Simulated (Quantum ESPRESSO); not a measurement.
## How biaxial strain moves the moments of BaFeO3

Wanted: the trend of the moments of BaFeO3 with biaxial strain.

Program: Quantum ESPRESSO 7.5. Level of theory: PBE with U = 4.5 eV on Fe d (ortho-atomic projectors); plane waves with GBRV 1.5 PBE potentials, no spin-orbit coupling. Results are calculated unless marked as measured.

This is a report of a sequence of runs, with most program output left out.

### 1. Set-up

The structure is cubic, space group Pm-3m (No. 221). Conventional cell: a = 3.952 Å, b = 3.952 Å, c = 3.952 Å, α = 90.00°, β = 90.00°, γ = 90.00°. Ba has 12 O at 2.79 Å nearest. Nearest to Fe lie 6 O at 1.98 Å. O has 2 Fe at 1.98 Å and 4 Ba at 2.79 Å nearest. Farther neighbours and most contacts between anions are not listed.

The cell comes from Materials Project 2023-11-01, a database of computed structures, and need not be the stable phase.

### 2. Biaxial 0.96, ferro +

Lengths in the Cartesian xy plane scale by the factor; z is kept. Atoms keep their fractional places. Seeded atoms are those given a starting moment.

pw.in

```
&CONTROL
  calculation = 'scf'
  prefix = 'pwscf'
  outdir = './tmp'
  pseudo_dir = './pseudo'
  disk_io = 'nowf'
  tprnfor = .true.
  tstress = .true.
/
&SYSTEM
  ibrav = 0
  nat = 5
  ntyp = 3
  ecutwfc = 40
  ecutrho = 280
  nbnd = 33
  occupations = 'smearing'
  smearing = 'fd'
  degauss = 0.00367493
  nspin = 2
  starting_magnetization(1) = 0
  starting_magnetization(2) = 0.25
  starting_magnetization(3) = 0
/
&ELECTRONS
  conv_thr = 1d-08
  electron_maxstep = 150
  mixing_beta = 0.3
/
ATOMIC_SPECIES
Ba    137.3270 ba_pbe_v1.uspp.F.UPF
Fe     55.8450 fe_pbe_v1.5.uspp.F.UPF
O      15.9990 o_pbe_v1.2.uspp.F.UPF
CELL_PARAMETERS angstrom
   3.7935040064    0.0000000000    0.0000000000
   0.0000000000    3.7935040064    0.0000000000
   0.0000000000    0.0000000000    3.9515666733
ATOMIC_POSITIONS crystal
Ba      0.0000000000    0.0000000000    0.0000000000
Fe      0.5000000000    0.5000000000    0.5000000000
O       0.0000000000    0.5000000000    0.5000000000
O       0.5000000000    0.0000000000    0.5000000000
O       0.5000000000    0.5000000000    0.0000000000
K_POINTS automatic
6 6 6 0 0 0
HUBBARD {ortho-atomic}
U Fe-3d 4.5000
```

Started as:

```console
$ OMP_NUM_THREADS=1 mpirun -n 2 pw.x -nk 2 -in pw.in > pw.out
```

Wall time 1.8 min (2 MPI ranks of Intel Xeon at 2.50GHz (Skylake/Cascade Lake), shared host); peak memory 0.45 GiB; 3.5 min of CPU time.

Spin moment in the atom's sphere by atom:

```tsv
atom	spin moment in the atom's sphere (μB)
Ba1	0.01
Fe2	3.47
O3	0.06
O4	0.06
O5	0.03
```

This step gave:

```yaml
smearing_term_ts: 0.005126 eV
pressure: 23.57 GPa
magnetization: 4.02 μB
absolute_magnetization: 4.272 μB
final_state: ferromagnetic
```

### 3. Biaxial 0.96, antiferro q=(1/2,1/2,1/2) +-

The wavevector q is in fractions of the reciprocal vectors of the crystal's primitive cell, as the cells of these inputs are built from it; moments change sign between cells as cos(2π q·R).

pw.in

```
&CONTROL
  calculation = 'scf'
  prefix = 'pwscf'
  outdir = './tmp'
  pseudo_dir = './pseudo'
  disk_io = 'nowf'
  tprnfor = .true.
  tstress = .true.
/
&SYSTEM
  ibrav = 0
  nat = 10
  ntyp = 4
  ecutwfc = 40
  ecutrho = 280
  nbnd = 58
  occupations = 'smearing'
  smearing = 'fd'
  degauss = 0.00367493
  nspin = 2
  starting_magnetization(1) = 0
  starting_magnetization(2) = 0.25
  starting_magnetization(3) = -0.25
  starting_magnetization(4) = 0
/
&ELECTRONS
  conv_thr = 2d-08
  electron_maxstep = 150
  mixing_beta = 0.3
/
ATOMIC_SPECIES
Ba    137.3270 ba_pbe_v1.uspp.F.UPF
Fe1    55.8450 fe_pbe_v1.5.uspp.F.UPF
Fe2    55.8450 fe_pbe_v1.5.uspp.F.UPF
O      15.9990 o_pbe_v1.2.uspp.F.UPF
CELL_PARAMETERS angstrom
   7.5870080127    0.0000000000    0.0000000000
   3.7935040064    3.7935040064    0.0000000000
   3.7935040064    0.0000000000    3.9515666733
ATOMIC_POSITIONS crystal
Ba      0.0000000000    0.0000000000    0.0000000000
Ba      0.5000000000    0.0000000000    0.0000000000
Fe1     0.7500000000    0.5000000000    0.5000000000
Fe2     0.2500000000    0.5000000000    0.5000000000
O       0.5000000000    0.5000000000    0.5000000000
O       0.0000000000    0.5000000000    0.5000000000
O       0.0000000000    0.0000000000    0.5000000000
O       0.5000000000    0.0000000000    0.5000000000
O       0.0000000000    0.5000000000    0.0000000000
O       0.5000000000    0.5000000000    0.0000000000
K_POINTS automatic
3 6 6 0 0 0
HUBBARD {ortho-atomic}
U Fe1-3d 4.5000
U Fe2-3d 4.5000
```

It took 7.1 min on 2 MPI ranks; peak memory 0.72 GiB.

Spin moment in the atom's sphere by atom:

```tsv
atom	spin moment in the atom's sphere (μB)
Ba1	0.00
Ba2	0.00
Fe3	3.38
Fe4	-3.38
O5	0.00
O6	0.00
O7	0.00
O8	0.00
O9	0.00
O10	0.00
```

This step gave:

```
smearing term TS       : 0.01979 eV
pressure               : 24.48 GPa
magnetization          : 0 μB
absolute magnetization : 7.641 μB
final state            : antiferromagnetic
```

### 4. Biaxial 0.96, no spin polarisation

pw.in

```
&CONTROL
  calculation = 'scf'
  prefix = 'pwscf'
  outdir = './tmp'
  pseudo_dir = './pseudo'
  disk_io = 'nowf'
  tprnfor = .true.
  tstress = .true.
/
&SYSTEM
  ibrav = 0
  nat = 5
  ntyp = 3
  ecutwfc = 40
  ecutrho = 280
  nbnd = 31
  occupations = 'smearing'
  smearing = 'fd'
  degauss = 0.00367493
/
&ELECTRONS
  conv_thr = 1d-08
  electron_maxstep = 150
  mixing_beta = 0.3
/
ATOMIC_SPECIES
Ba    137.3270 ba_pbe_v1.uspp.F.UPF
Fe     55.8450 fe_pbe_v1.5.uspp.F.UPF
O      15.9990 o_pbe_v1.2.uspp.F.UPF
CELL_PARAMETERS angstrom
   3.7935040064    0.0000000000    0.0000000000
   0.0000000000    3.7935040064    0.0000000000
   0.0000000000    0.0000000000    3.9515666733
ATOMIC_POSITIONS crystal
Ba      0.0000000000    0.0000000000    0.0000000000
Fe      0.5000000000    0.5000000000    0.5000000000
O       0.0000000000    0.5000000000    0.5000000000
O       0.5000000000    0.0000000000    0.5000000000
O       0.5000000000    0.5000000000    0.0000000000
K_POINTS automatic
6 6 6 0 0 0
HUBBARD {ortho-atomic}
U Fe-3d 4.5000
```

Wall time 74 s (2 MPI ranks); peak memory 0.38 GiB; 2.4 min of CPU time.

Numbers from this step:

```
smearing term TS : 0.05395 eV
pressure         : 10.12 GPa
final state      : non-magnetic (no spin polarisation)
```

### 5. Biaxial 1.04, ferro +

pw.in, as its differences from that of step 4:

```diff
@@ -15,3 +15,3 @@
   ecutrho = 280
-  nbnd = 31
+  nbnd = 33
   occupations = 'smearing'
@@ -19,2 +19,6 @@
   degauss = 0.00367493
+  nspin = 2
+  starting_magnetization(1) = 0
+  starting_magnetization(2) = 0.25
+  starting_magnetization(3) = 0
 /
@@ -30,4 +34,4 @@
 CELL_PARAMETERS angstrom
-   3.7935040064    0.0000000000    0.0000000000
-   0.0000000000    3.7935040064    0.0000000000
+   4.1096293402    0.0000000000    0.0000000000
+   0.0000000000    4.1096293402    0.0000000000
    0.0000000000    0.0000000000    3.9515666733
```

Wall time 2.3 min (2 MPI ranks); peak memory 0.5 GiB; 4.6 min of CPU time.

This step gave:

| Quantity | Value |
| --- | --- |
| smearing term TS | 0.02277 eV |
| pressure | -2.468 GPa |
| magnetization | 4.308 μB |
| absolute magnetization | 4.539 μB |
| final state | ferromagnetic |
| largest moment | 3.711 μB |

### 6. An input with a fault

As a test, an input with a fault in it is run.

pw.in, as its differences from that of step 5:

```diff
@@ -26,3 +26,3 @@
   conv_thr = 1d-08
-  electron_maxstep = 150
+  electron_maxstep = 75
   mixing_beta = 0.3
@@ -34,4 +34,4 @@
 CELL_PARAMETERS angstrom
-   4.1096293402    0.0000000000    0.0000000000
-   0.0000000000    4.1096293402    0.0000000000
+   3.9515666733    0.0000000000    0.0000000000
+   0.0000000000    3.9515666733    0.0000000000
    0.0000000000    0.0000000000    3.9515666733
@@ -46,2 +46,2 @@
 HUBBARD {ortho-atomic}
-U Fe-3d 4.5000
+U Fe-3d -4.0000
```

The job ended after 0.91 s (2 MPI ranks; peak memory 0.05 GiB).

The input was rejected at the start.

The program's message: “card_hubbard (2): Unknown case for lda_plus_u_kind...”

The fault put into the input: a negative U.

### 7. The series

The runs not shown differ from these in the moved quantity alone.

States, by row:

```tsv
biaxial	ferro +	antiferro q=(1/2,1/2,1/2) +-	no spin polarisation
0.96	ferromagnetic	antiferromagnetic	non-magnetic
0.98	ferromagnetic	antiferromagnetic	non-magnetic
1	ferromagnetic	antiferromagnetic	non-magnetic
1.02	ferromagnetic	antiferromagnetic	non-magnetic
1.04	ferromagnetic	antiferromagnetic	non-magnetic
```

Largest site moment against biaxial:

```tsv
biaxial (factor)	ferro + (μB)	antiferro q=(1/2,1/2,1/2) +- (μB)
0.9600	3.47	3.38
0.9800	3.55	3.49
1.0000	3.62	3.60
1.0200	3.67	3.67
1.0400	3.71	3.72
```

The energy less that of the parallel start by biaxial; values in meV a seeded atom:

```tsv
biaxial (factor)	antiferro q=(1/2,1/2,1/2) +-	no spin polarisation
0.9600	288	2323
0.9800	273	2543
1.0000	248	2724
1.0200	213	2871
1.0400	175	2990
```

The energy over the lowest by biaxial; values in meV an atom:

```tsv
biaxial (factor)	ferro +	antiferro q=(1/2,1/2,1/2) +-	no spin polarisation
0.9600	111	169	576
0.9800	48.3	103	557
1.0000	13.1	62.6	558
1.0200	0	42.7	574
1.0400	4.80	39.9	603
```

### 8. What came out

```
moment, parallel start       : 3.47 to 3.71 μB
states met from these starts : antiferromagnetic and ferromagnetic
```

The moment of the parallel start goes from 3.47 μB at 0.96 to 3.71 μB at 1.04. The net moment of the cell goes from 4.02 to 4.31 μB. The radius of the spheres follows the nearest distance, so part of the change of the site moments is the spheres'. The largest moment of the start antiferro q=(1/2,1/2,1/2) +- lies between 3.38 and 3.72 μB. The start antiferro q=(1/2,1/2,1/2) +- lies over the parallel one at every finished point, by 175 to 288 meV a seeded atom.

[Logs and program files are shortened in this print: banners, set-up blocks, solver, clock and traceback lines can be left out without a mark of their own.]

[Logs are printed without paths, hosts, clocks, repeated set-up lines and the standing remarks that a program may print on its own settings, such as how far it seeks lower states.]

[Hosts, paths, dates, database ids (printed as entryN), source tags and the programs' standing remarks are cut or masked in the printed files.]

[Where a cell is said to come from a database of computed structures, the database is the Materials Project.]
